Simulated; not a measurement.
**H_i (bond centre, by Br) in KBr (Fm-3m), charge −1**

How does the lattice of KBr (Fm-3m) respond to H_i (bond centre, by Br) at charge −1, and which states lie at the filling edge? The model is a cell of 54 host atoms with 1 H put in.

Calculated with an electronic-structure code; plane-wave PAW DFT, PBEsol; relaxation and single points of a defect supercell at fixed charge in a uniform background.

**1. Set-up**

The cell holds 55 atoms: 27 K, 27 Br and 1 H. Its edges and angles: a = 13.895 Å, b = 13.895 Å, c = 13.895 Å, α = 60.0°, β = 60.0°, γ = 60.0°. It derives from KBr (space group Fm-3m). Nearest the centre at fractional (0.419, 0.581, 0.581): H55 at 0.00 Å, Br28 at 1.59 Å, K35 at 1.68 Å, K51 at 3.64 Å, K47 at 3.64 Å, K29 at 3.64 Å, K33 at 3.64 Å, Br16 at 3.68 Å. The cell carries charge −1.

The host's dielectric constants go in as inputs: 2.62 for the electrons alone, 5.31 with the ions, from a response run on this crystal (DFPT, PBEsol) at that run's own cell.

The cell's shortest repeat is 13.9 Å.

**2. Geometry, PBEsol**

Random displacements of about 0.05 Å break the site symmetry at the start, so that the relaxation can reach a distorted minimum if there is one. Forces are taken at one point at (¼, ¼, ¼). The cell holds 1 electron more than the neutral one, with a uniform background that keeps it neutral on the whole.

File qm1.relax/input.yaml:

```yaml
crystal:
  lattice:
    - [0.0, 9.82489774, 9.82489774]
    - [9.82489774, 0.0, 9.82489774]
    - [9.82489774, 9.82489774, 0.0]
  atoms:
    - { symbol: K, position: [0.0, 0.0, 0.0] }
    - { symbol: Br, position: [0.16666667, 0.16666667, 0.16666667] }
    - { symbol: K, position: [0.0, 0.0, 0.33333333] }
    - { symbol: Br, position: [0.16666667, 0.16666667, 0.5] }
    - { symbol: K, position: [0.0, 0.0, 0.66666667] }
    - { symbol: Br, position: [0.16666667, 0.16666667, 0.83333333] }
    - { symbol: K, position: [0.0, 0.33333333, 0.0] }
    - { symbol: Br, position: [0.16666667, 0.5, 0.16666667] }
    - { symbol: K, position: [0.0, 0.33333333, 0.33333333] }
    - { symbol: Br, position: [0.16666667, 0.5, 0.5] }
    - { symbol: K, position: [0.0, 0.33333333, 0.66666667] }
    - { symbol: Br, position: [0.16666667, 0.5, 0.83333333] }
    - { symbol: K, position: [0.0, 0.66666667, 0.0] }
    - { symbol: Br, position: [0.16666667, 0.83333333, 0.16666667] }
    - { symbol: K, position: [0.0, 0.66666667, 0.33333333] }
    - { symbol: Br, position: [0.16666667, 0.83333333, 0.5] }
    - { symbol: K, position: [0.0, 0.66666667, 0.66666667] }
    - { symbol: Br, position: [0.16666667, 0.83333333, 0.83333333] }
    - { symbol: K, position: [0.33333333, 0.0, 0.0] }
    - { symbol: Br, position: [0.5, 0.16666667, 0.16666667] }
    - { symbol: K, position: [0.33333333, 0.0, 0.33333333] }
    - { symbol: Br, position: [0.5, 0.16666667, 0.5] }
    - { symbol: K, position: [0.33333333, 0.0, 0.66666667] }
    - { symbol: Br, position: [0.5, 0.16666667, 0.83333333] }
    - { symbol: K, position: [0.33333333, 0.33333333, 0.0] }
    - { symbol: Br, position: [0.5, 0.5, 0.16666667] }
    - { symbol: K, position: [0.33333333, 0.33333333, 0.33333333] }
    - { symbol: Br, position: [0.5, 0.5, 0.5] }
    - { symbol: K, position: [0.33333333, 0.33333333, 0.66666667] }
    - { symbol: Br, position: [0.5, 0.5, 0.83333333] }
    - { symbol: K, position: [0.33333333, 0.66666667, 0.0] }
    - { symbol: Br, position: [0.5, 0.83333333, 0.16666667] }
    - { symbol: K, position: [0.33333333, 0.66666667, 0.33333333] }
    - { symbol: Br, position: [0.5, 0.83333333, 0.5] }
    - { symbol: K, position: [0.33333333, 0.66666667, 0.66666667] }
    - { symbol: Br, position: [0.5, 0.83333333, 0.83333333] }
    - { symbol: K, position: [0.66666667, 0.0, 0.0] }
    - { symbol: Br, position: [0.83333333, 0.16666667, 0.16666667] }
    - { symbol: K, position: [0.66666667, 0.0, 0.33333333] }
    - { symbol: Br, position: [0.83333333, 0.16666667, 0.5] }
    - { symbol: K, position: [0.66666667, 0.0, 0.66666667] }
    - { symbol: Br, position: [0.83333333, 0.16666667, 0.83333333] }
    - { symbol: K, position: [0.66666667, 0.33333333, 0.0] }
    - { symbol: Br, position: [0.83333333, 0.5, 0.16666667] }
    - { symbol: K, position: [0.66666667, 0.33333333, 0.33333333] }
    - { symbol: Br, position: [0.83333333, 0.5, 0.5] }
    - { symbol: K, position: [0.66666667, 0.33333333, 0.66666667] }
    - { symbol: Br, position: [0.83333333, 0.5, 0.83333333] }
    - { symbol: K, position: [0.66666667, 0.66666667, 0.0] }
    - { symbol: Br, position: [0.83333333, 0.83333333, 0.16666667] }
    - { symbol: K, position: [0.66666667, 0.66666667, 0.33333333] }
    - { symbol: Br, position: [0.83333333, 0.83333333, 0.5] }
    - { symbol: K, position: [0.66666667, 0.66666667, 0.66666667] }
    - { symbol: Br, position: [0.83333333, 0.83333333, 0.83333333] }
    - { symbol: H, position: [0.419058, 0.580942, 0.580942] }
  host:
    repeats: [3, 3, 3]
    atoms:
      - { symbol: K, position: [0.0, 0.0, 0.0] }
      - { symbol: Br, position: [0.5, 0.5, 0.5] }
total_charge: -1
basis:
  ecutwfc: 420
  xc_grid: 2
hamiltonian:
  xc: pbesol
  pseudopotentials: { kind: paw, paw: { folder: soft_1 }, xc_functional: pbe }
kpoints:
  mp_grid: { grid: [1, 1, 1], shift: [0.25, 0.25, 0.25] }
scf:
  occupations: { method: fixed }
  max_iter: 100
output:
  forces: true
  charged_corrections:
    epsilon: 2.62
    static_epsilon: 5.31
    defect_position: [0.419058, 0.580942, 0.580942]
relax:
  f_tol: 0.02
  max_steps: 80
  random_displacement: { amplitude: 0.05, seed: 310 }
checkpoint:
  write: "../qm1.relax.run"
  compress: false
  write_wavefunctions: true
  write_every: 100000
```

On the command line:

```console
dft run input.yaml --threads 8 --pin off --max-ram 15073MiB --backend cpu --events-out ev --progress --plain --runs-dir out
```

Numbers of over 12 decimals in the logs are rounded to 6 here.

The log of the run:

```text
[... repeated set-up lines and file paths are left out, and long positions are rounded to six places ...]
Engine: dft, aarch64-unknown-linux-gnu
Pseudopotentials: kind: paw
Pseudopotential: K, paw, valence charge 9, recommended cutoff 420 eV (normal), soft_1/K.paw
Pseudopotential: Br, paw, valence charge 7, recommended cutoff 420 eV (normal), soft_1/Br.paw
Pseudopotential: H, paw, valence charge 1, recommended cutoff 420 eV (normal), soft_1/H.paw
Functional definition: PBEsol
  exchange = pbesol_x
  correlation = pbesol_c
Crystal: 55 atoms, lattice volume = 1896.768 Å³
Basis set: ecut = 420 eV, 37117 PW (Γ), exchange–correlation on 192×192×192 points (8 copies of the dense FFT grid, shifted against one another)
Bands: 272, of which v1, the nominal top of the filled ones, is band 217 counted from 1 (216 counted from 0)
Symmetry: 1 space group operations
k-points: 1
Non-local potential: K, projectors of the file, l = 0: 3, l = 1: 2, l = 2: 2
Non-local potential: Br, projectors of the file, l = 0: 2, l = 1: 2, l = 2: 2
Non-local potential: H, projectors of the file, l = 0: 2, l = 1: 1
PAW form: soft (Blöchl's): semilocal exchange-correlation on the pseudo side does not see the compensation charge
PAW frozen core: K, regenerated for the run's functional, and the local potential with it (the file was generated under x = pbe(κ = 0.804, μ = 0.219515), c = pbe(β = 0.066725))
PAW frozen core: Br, regenerated for the run's functional, and the local potential with it (the file was generated under x = pbe(κ = 0.804, μ = 0.219515), c = pbe(β = 0.066725))
PAW one-centre angular grid: K, 110 points (default); XC on 64 Gauss nodes
PAW one-centre angular grid: Br, 110 points (default); XC on 64 Gauss nodes
PAW one-centre angular grid: H, 110 points (default); XC on 64 Gauss nodes
Initial density: superposition of atomic densities (chi_scale 0.1, normalization cell, long waves kept (reshape's long-wave potential 0.03 eV rms))
Initial wavefunctions: pseudopotential atomic-orbital guess
Functional: x = pbesol(κ = 0.804, μ = 0.123457), c = pbesol(β = 0.046)
SCF iter   1: F=—  HF=-114935.442331 eV  |F-HF|=—  |Δ(HF+E_count)|=         —  Δρ=3.56e-2  dr2=4.18e1  ethr=3.10e-3  ⟨swp⟩=5.0  Hψ=785  notcnv=0  defer=53
preconditioner: auto → Resta (q_TF=auto, 2.134 Å⁻¹)  ε∞=3.5  [insulator: Δε(μ)=0.412 eV  Ē_g=6.845 eV  n_scr=330 (ndim 8)  ℏωp=10.9 eV  f_vac=0.000  ε∞_Penn≈3.5]
SCF iter   2: F=—  HF=-114920.264993 eV  |F-HF|=—  |Δ(HF+E_count)|=    1.52e1  Δρ=1.24e-2  dr2=6.53e0  ethr=3.10e-3  ⟨swp⟩=3.0  Hψ=729  notcnv=0  defer=53
SCF iter   3: F=—  HF=-114917.549918 eV  |F-HF|=—  |Δ(HF+E_count)|=    2.72e0  Δρ=4.91e-3  dr2=8.20e-1  ethr=1.50e-3  ⟨swp⟩=2.0  Hψ=441  notcnv=0  defer=53
SCF iter   4: F=—  HF=-114917.850157 eV  |F-HF|=—  |Δ(HF+E_count)|=   3.00e-1  Δρ=7.98e-3  dr2=3.42e0  ethr=1.89e-4  ⟨swp⟩=7.0  Hψ=489  notcnv=0  defer=53  recentre
SCF iter   5: F=—  HF=-114917.498487 eV  |F-HF|=—  |Δ(HF+E_count)|=   3.52e-1  Δρ=1.34e-3  dr2=1.04e-1  ethr=1.89e-4  ⟨swp⟩=5.0  Hψ=487  notcnv=0  defer=53
SCF iter   6: F=—  HF=-114917.508898 eV  |F-HF|=—  |Δ(HF+E_count)|=   1.04e-2  Δρ=3.21e-4  dr2=3.05e-3  ethr=2.40e-5  ⟨swp⟩=6.0  Hψ=311  notcnv=0  defer=53
SCF iter   7: F=—  HF=-114917.512539 eV  |F-HF|=—  |Δ(HF+E_count)|=   3.64e-3  Δρ=1.02e-4  dr2=3.27e-4  ethr=7.02e-7  ⟨swp⟩=2.0  Hψ=464  notcnv=0  defer=53
SCF iter   8: F=—  HF=-114917.512911 eV  |F-HF|=—  |Δ(HF+E_count)|=   3.71e-4  Δρ=2.35e-5  dr2=1.29e-5  ethr=7.54e-8  ⟨swp⟩=2.0  Hψ=412  notcnv=0  defer=53
SCF iter   9: F=-114917.512940 eV  HF=-114917.512941 eV  |F-HF|=6.12e-7  |Δ(HF+E_count)|=   3.01e-5  Δρ=6.69e-6  dr2=1.79e-6  ethr=2.30e-9  ⟨swp⟩=7.0  Hψ=775  notcnv=0
SCF 1 converged in 9 iterations: F = -114917.512940 eV  dr2 = 1.79e-6
  greatest PAW one-centre occupation: 0.987 electrons in one spin orbital (limit 2), on the K atom at site 34 (counted from 0), in its partial waves of l = 0
relax step   1: F+E_penalty+E_count = -114917.51294012 eV  Δ(F+E_penalty+E_count) = +0.000e0 eV  max|allowed force component| = 4.722e0 eV/Å  Δτ_max = 0.0000 Å  (9 SCF iters, dr2 threshold 1.00e-5 eV, accepted)
[... the SCF cycles and remarks between the steps are left out from here to the last step ...]
relax step   2: F+E_penalty+E_count = -114918.57262495 eV  Δ(F+E_penalty+E_count) = -1.060e0 eV  max|allowed force component| = 2.384e0 eV/Å  Δτ_max = 0.1949 Å  (6 SCF iters, dr2 threshold 1.00e-4 eV, accepted)
relax step   3: F+E_penalty+E_count = -114919.31516501 eV  Δ(F+E_penalty+E_count) = -7.425e-1 eV  max|allowed force component| = 1.749e0 eV/Å  Δτ_max = 0.1988 Å  (7 SCF iters, dr2 threshold 1.00e-4 eV, accepted)
relax step   4: F+E_penalty+E_count = -114919.78038659 eV  Δ(F+E_penalty+E_count) = -4.652e-1 eV  max|allowed force component| = 9.556e-1 eV/Å  Δτ_max = 0.1947 Å  (7 SCF iters, dr2 threshold 1.00e-4 eV, accepted)
relax step   5: F+E_penalty+E_count = -114920.20854792 eV  Δ(F+E_penalty+E_count) = -4.282e-1 eV  max|allowed force component| = 6.043e-1 eV/Å  Δτ_max = 0.2000 Å  (5 SCF iters, dr2 threshold 1.00e-4 eV, accepted)
relax step   6: F+E_penalty+E_count = -114920.53082516 eV  Δ(F+E_penalty+E_count) = -3.223e-1 eV  max|allowed force component| = 4.173e-1 eV/Å  Δτ_max = 0.1952 Å  (5 SCF iters, dr2 threshold 1.00e-4 eV, accepted)
relax step   7: F+E_penalty+E_count = -114920.70786818 eV  Δ(F+E_penalty+E_count) = -1.770e-1 eV  max|allowed force component| = 3.448e-1 eV/Å  Δτ_max = 0.1963 Å  (4 SCF iters, dr2 threshold 6.96e-5 eV, accepted)
relax step   8: F+E_penalty+E_count = -114920.80927302 eV  Δ(F+E_penalty+E_count) = -1.014e-1 eV  max|allowed force component| = 2.301e-1 eV/Å  Δτ_max = 0.2000 Å  (4 SCF iters, dr2 threshold 5.67e-5 eV, accepted)
relax step   9: F+E_penalty+E_count = -114920.90247587 eV  Δ(F+E_penalty+E_count) = -9.320e-2 eV  max|allowed force component| = 2.352e-1 eV/Å  Δτ_max = 0.1966 Å  (5 SCF iters, dr2 threshold 2.36e-5 eV, accepted)
relax step  10: F+E_penalty+E_count = -114921.00130904 eV  Δ(F+E_penalty+E_count) = -9.883e-2 eV  max|allowed force component| = 3.208e-1 eV/Å  Δτ_max = 0.1983 Å  (5 SCF iters, dr2 threshold 2.46e-5 eV, accepted)
relax step  11: F+E_penalty+E_count = -114921.10473993 eV  Δ(F+E_penalty+E_count) = -1.034e-1 eV  max|allowed force component| = 3.244e-1 eV/Å  Δτ_max = 0.1966 Å  (4 SCF iters, dr2 threshold 1.00e-4 eV, accepted)
relax step  12: F+E_penalty+E_count = -114921.21342469 eV  Δ(F+E_penalty+E_count) = -1.087e-1 eV  max|allowed force component| = 2.582e-1 eV/Å  Δτ_max = 0.1954 Å  (4 SCF iters, dr2 threshold 1.00e-4 eV, accepted)
relax step  13: F+E_penalty+E_count = -114921.33009920 eV  Δ(F+E_penalty+E_count) = -1.167e-1 eV  max|allowed force component| = 1.975e-1 eV/Å  Δτ_max = 0.1956 Å  (5 SCF iters, dr2 threshold 4.22e-5 eV, accepted)
relax step  14: F+E_penalty+E_count = -114921.45495446 eV  Δ(F+E_penalty+E_count) = -1.249e-1 eV  max|allowed force component| = 1.734e-1 eV/Å  Δτ_max = 0.1953 Å  (5 SCF iters, dr2 threshold 2.28e-5 eV, accepted)
relax step  15: F+E_penalty+E_count = -114921.56433622 eV  Δ(F+E_penalty+E_count) = -1.094e-1 eV  max|allowed force component| = 1.498e-1 eV/Å  Δτ_max = 0.1901 Å  (5 SCF iters, dr2 threshold 1.76e-5 eV, accepted)
relax step  16: F+E_penalty+E_count = -114921.65317925 eV  Δ(F+E_penalty+E_count) = -8.884e-2 eV  max|allowed force component| = 5.663e-2 eV/Å  Δτ_max = 0.2000 Å  (5 SCF iters, dr2 threshold 1.67e-5 eV, accepted)
relax step  17: F+E_penalty+E_count = -114921.67266571 eV  Δ(F+E_penalty+E_count) = -1.949e-2 eV  max|allowed force component| = 4.445e-2 eV/Å  Δτ_max = 0.1397 Å  (6 SCF iters, dr2 threshold 4.58e-7 eV, accepted)
SCF iter   1: F=—  HF=-114921.678343 eV  |F-HF|=—  |Δ(HF+E_count)|=         —  Δρ=4.14e-4  dr2=5.52e-3  ethr=1.35e-5  ⟨swp⟩=5.0  Hψ=466  notcnv=0  defer=53
SCF iter   2: F=—  HF=-114921.676753 eV  |F-HF|=—  |Δ(HF+E_count)|=   1.59e-3  Δρ=1.38e-4  dr2=5.18e-4  ethr=1.27e-6  ⟨swp⟩=3.0  Hψ=420  notcnv=0  defer=53
SCF iter   3: F=—  HF=-114921.676640 eV  |F-HF|=—  |Δ(HF+E_count)|=   1.13e-4  Δρ=4.38e-5  dr2=2.67e-5  ethr=1.19e-7  ⟨swp⟩=2.0  Hψ=390  notcnv=0  defer=53
SCF iter   4: F=—  HF=-114921.676193 eV  |F-HF|=—  |Δ(HF+E_count)|=   4.47e-4  Δρ=9.11e-6  dr2=2.46e-6  ethr=6.15e-9  ⟨swp⟩=2.0  Hψ=431  notcnv=0  defer=47
SCF iter   5: F=—  HF=-114921.676193 eV  |F-HF|=—  |Δ(HF+E_count)|=   1.30e-7  Δρ=2.26e-6  dr2=1.46e-7  ethr=5.66e-10  ⟨swp⟩=3.0  Hψ=391  notcnv=0  defer=47
SCF iter   6: F=-114921.676194 eV  HF=-114921.676194 eV  |F-HF|=1.59e-9  |Δ(HF+E_count)|=   1.79e-7  Δρ=6.08e-7  dr2=1.02e-8  ethr=2.30e-11  ⟨swp⟩=4.0  Hψ=835  notcnv=0
SCF 18 converged in 6 iterations: F = -114921.676194 eV  dr2 = 1.02e-8
relax step  18: F+E_penalty+E_count = -114921.67619354 eV  Δ(F+E_penalty+E_count) = -3.528e-3 eV  max|allowed force component| = 2.723e-3 eV/Å  Δτ_max = 0.0224 Å  (6 SCF iters, accepted)
NSCF: frozen V_eff on 1 k-points
the band table was solved once a step of the walk had ended and its energy, with any forces and stress, was formed, with the checks that follow a solve (1357 applications of the Hamiltonian). They found nothing against the state; [...]
SCF converged after 6 iterations
Free energy (F): -114921.676194 eV
Harris-Foulkes:  -114921.676194 eV  (|F-HF|=1.59e-9)
Internal energy: -114921.676194 eV  (E = F + TS)
E sigma→0 (E₀):  -114921.676194 eV
Fermi energy:    3.756188 eV
--- Per-component energies (eV) ---
  E_band       = -3537.717274
  E_kinetic    = 10475.530589
  E_local      = -21898.462468  (includes V_loc(G=0)·N_el)
  E_nonlocal   = 1768.286712
  E_hartree    = 7245.910698
  E_xc         = -8909.670316
  E_vxc        = -7423.108999  (∫ρ·V_xc dr)
  E_paw        = -81836.663108  (= ΣΔE_a)
  E_vpaw       = -951.783144  (= ΣTr[D̂ρ^β])
  E_aug_tail   = -0.001028  (compensation charges beyond the density's cutoff)
  E_ewald      = -21772.011489
  E_core_change = 5.404217  (= ΣΔE_core)
  E_smearing   = -0.000000  (= −TS)
  E_closure    = -0.000000  (closes the sum)
  E_deformation_potential = -9.620458  (in the stress; not in F)
  Σ components = -114921.676194   (vs F -114921.676194, Δ=0.00e0)
--- Forces (eV/Å), atoms counted from 1 ---
  atom   1  K     -0.00153132    -0.00038711    -0.00030126
  atom   2  Br    -0.00053770    -0.00050579     0.00008841
  [... 13 atoms left out ...]
  atom  16  Br     0.00085788    -0.00004561    -0.00046296
  [... 11 atoms left out ...]
  atom  28  Br    -0.00059045    -0.00105841    -0.00057475
  atom  29  K     -0.00002061    -0.00061293     0.00193851
  atom  30  Br    -0.00131234    -0.00194931     0.00154644
  [... 2 atoms left out ...]
  atom  33  K      0.00046211     0.00065488    -0.00038437
  atom  34  Br    -0.00191004     0.00170528    -0.00268134
  atom  35  K     -0.00071490     0.00014968     0.00051758
  [... 11 atoms left out ...]
  atom  47  K     -0.00075433    -0.00013981    -0.00082195
  [... 3 atoms left out ...]
  atom  51  K      0.00054861    -0.00093661    -0.00060231
  [... 3 atoms left out ...]
  atom  55  H      0.00259444     0.00180435     0.00221511
  max |Σ_I F_I| component: 9.79e-6 eV/Å
--- Charged-cell corrections in eV (Makov–Payne, q = -1.000 e, ε = 5.310) ---
  F (periodic)     = -114921.676194  (uncorrected; the corrections below are reported, never added to it)
  E_corr1          = +0.316370  (monopole, q²α_M/2εL)
  F Makov-Payne    = -114921.359823  (F + E_corr1; no measured alignment; for a localised charge, not one spread in a band: unchecked)
  no potential alignment in this run, which stands beside a crystal: run the host's input off dft write-host-input, and read the two finished runs by dft place-levels (neither reads a slab, a wire or a sheet, whose cell leaves a vacuum)
--- Band table (eV) ---
  k-point 0: bands = ["-26.5529", "-26.5514", "-26.5510", "-26.5502", [... 264 left out ...] "9.0952", "9.1554", "9.2110", "9.2112"]
--- Relaxed structure (18 steps of the walk, 18 accepted, 0 SCFs on fresh bases) ---
  F+E_penalty+E_count = -114921.67619354 eV   max|allowed force component| = 2.723e-3 eV/Å
  atoms:
    - { symbol: K, position: [-0.004425, -0.001168, -0.001225] }
    - { symbol: Br, position: [0.161811, 0.165041, 0.164923] }
    [... 13 atoms left out ...]
    - { symbol: Br, position: [0.164283, 0.832873, 0.500230] }
    [... 11 atoms left out ...]
    - { symbol: Br, position: [0.485916, 0.489270, 0.489317] }
    - { symbol: K, position: [0.327693, 0.330797, 0.668822] }
    - { symbol: Br, position: [0.485856, 0.488995, 0.865837] }
    [... 2 atoms left out ...]
    - { symbol: K, position: [0.327767, 0.668856, 0.330813] }
    - { symbol: Br, position: [0.485913, 0.865987, 0.488805] }
    - { symbol: K, position: [0.358861, 0.657232, 0.657100] }
    [... 11 atoms left out ...]
    - { symbol: K, position: [0.653994, 0.362135, 0.657126] }
    [... 3 atoms left out ...]
    - { symbol: K, position: [0.654073, 0.657184, 0.361967] }
    [... 3 atoms left out ...]
    - { symbol: H, position: [0.580360, 0.583570, 0.583432] }
```

The job ended after 2.4 min (8 threads of Arm Neoverse V2, shared host; peak memory 3 GiB).

Relaxation path:

| step | energy less that of the first step (eV) | largest force component (eV/Å) |
| --- | --- | --- |
| 1 | 0.0000 | 4.7216 |
| 2 | -1.0597 | 2.3844 |
| 3 | -1.8022 | 1.7493 |
| 4 | -2.2674 | 0.9556 |
| 5 | -2.6956 | 0.6043 |
| 6 | -3.0179 | 0.4173 |
| 7 | -3.1949 | 0.3448 |
| 8 | -3.2963 | 0.2301 |
| 9 | -3.3895 | 0.2352 |
| 10 | -3.4884 | 0.3208 |
| 11 | -3.5918 | 0.3244 |
| 12 | -3.7005 | 0.2582 |
| 13 | -3.8172 | 0.1975 |
| 14 | -3.9420 | 0.1734 |
| 15 | -4.0514 | 0.1498 |
| 16 | -4.1402 | 0.0566 |
| 17 | -4.1597 | 0.0445 |
| 18 | -4.1633 | 0.0027 |

The atoms that moved most (Å, from the sites as typed, ahead of the random displacement):

| atom | dx | dy | dz | length |
| --- | --- | --- | --- | --- |
| H55 | 0.050 | 1.611 | 1.611 | 2.279 |
| Br28 | -0.211 | -0.242 | -0.243 | 0.403 |
| Br34 | 0.210 | -0.247 | 0.183 | 0.372 |
| Br30 | 0.211 | 0.182 | -0.247 | 0.372 |
| K53 | -0.186 | -0.215 | -0.215 | 0.357 |
| Br46 | -0.217 | 0.182 | 0.182 | 0.336 |
| K47 | 0.189 | -0.216 | 0.159 | 0.328 |
| K51 | 0.188 | 0.159 | -0.216 | 0.328 |

The largest force component ends at 0.0027 eV/Å, within the tolerance of 0.02 eV/Å. The energy fell by 4.16 eV, counted from the randomly displaced start.

Neighbours of H55 at the end:

| atom | distance (Å) |
| --- | --- |
| K53 | 2.509 |
| K47 | 2.512 |
| K51 | 2.512 |
| K35 | 2.513 |
| Br46 | 3.203 |
| Br30 | 3.204 |
| Br34 | 3.204 |
| Br28 | 3.209 |

(Part 1 of 2 ends here.)

[Logs are printed without paths, hosts, clocks, repeated set-up lines and the standing remarks that a program may print on its own settings, such as how far it seeks lower states.]

[Hosts, paths, dates, database ids (printed as entryN), source tags and the programs' standing remarks are cut or masked in the printed files.]

[A defect's name tells the site on which it was built; relaxed atoms can leave that site.]

[For some hosts the program warned that the k-mesh of the response run may be too coarse for force constants and the static dielectric constant; such warnings are not shown here.]
